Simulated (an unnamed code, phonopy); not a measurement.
Records of electronic-structure calculations.

**MgO (Periclase, Fm-3m): thermal expansion from first principles**

The structure is cubic, space group Fm-3m (No. 225). The conventional cell has a = 4.204 Å, b = 4.204 Å, c = 4.204 Å, α = 90.00°, β = 90.00°, γ = 90.00°. Nearest to Mg lie 6 O at 2.10 Å. Nearest to O lie 6 Mg at 2.10 Å. Farther neighbours and most contacts between anions are not listed.

```xyz
2
Lattice="0.0000 2.1022 2.1022 2.1022 0.0000 2.1022 2.1022 2.1022 0.0000" Properties=species:S:1:pos:R:3 pbc="T T T"
Mg    0.0000    0.0000    0.0000
O     2.1022    2.1022    2.1022
```

| Property | Result |
| --- | --- |
| method | DFT r2SCAN, scalar-relativistic, plane waves, PAW |
| program | unnamed code and phonopy 4.10.0 |
| settings of one run | cutoff 580 eV, 12×12×12 k-mesh, fixed occupations, highest temperature 1200 K, menu sort level, 4×4×4 q-mesh |
| cost | 4 runs, 15 min in all on 8 threads of Intel Xeon 6975P-C (Granite Rapids), shared host (the runs of this entry) |
| notes | The database entry behind the starting cell differs from later determinations by our own check (about 0.1 % long). The program’s warnings: thermal expansion settings. |
| settings of these figures | r2SCAN, 580 eV, k 12×12×12, q 4×4×4 |
| volume expansion coefficient at 298 K | 32.78 1e-6/K |
| C_P at 298 K | 18.81 J/mol-atom/K |
| entropy at 298 K | 13.83 J/mol-atom/K |
| isothermal bulk modulus at 298 K | 156.8 GPa |
| Grüneisen parameter at 298 K | 1.577 |
| volume at 298 K | 9.441 Å³/atom |
| principal linear expansion coefficients at 298 K | 10.93, 10.93, 10.93 1e-6/K |

Near room temperature MgO (Periclase) expands by 32.8 × 10⁻⁶/K in volume by r2SCAN, with C_P = 18.8 J/(mol K) per mole of atoms and B_T = 157 GPa. C_P at room temperature is 75 % of the classical 3R an atom, so the stiffest modes are still partly frozen out.

[Logs are printed without paths, hosts, clocks, repeated set-up lines and the standing remarks that a program may print on its own settings, such as how far it seeks lower states.]

[Hosts, paths, dates, database ids (printed as entryN), source tags and the programs' standing remarks are cut or masked in the printed files.]

[A step with changed settings may run another functional than the one named; its input shows which.]
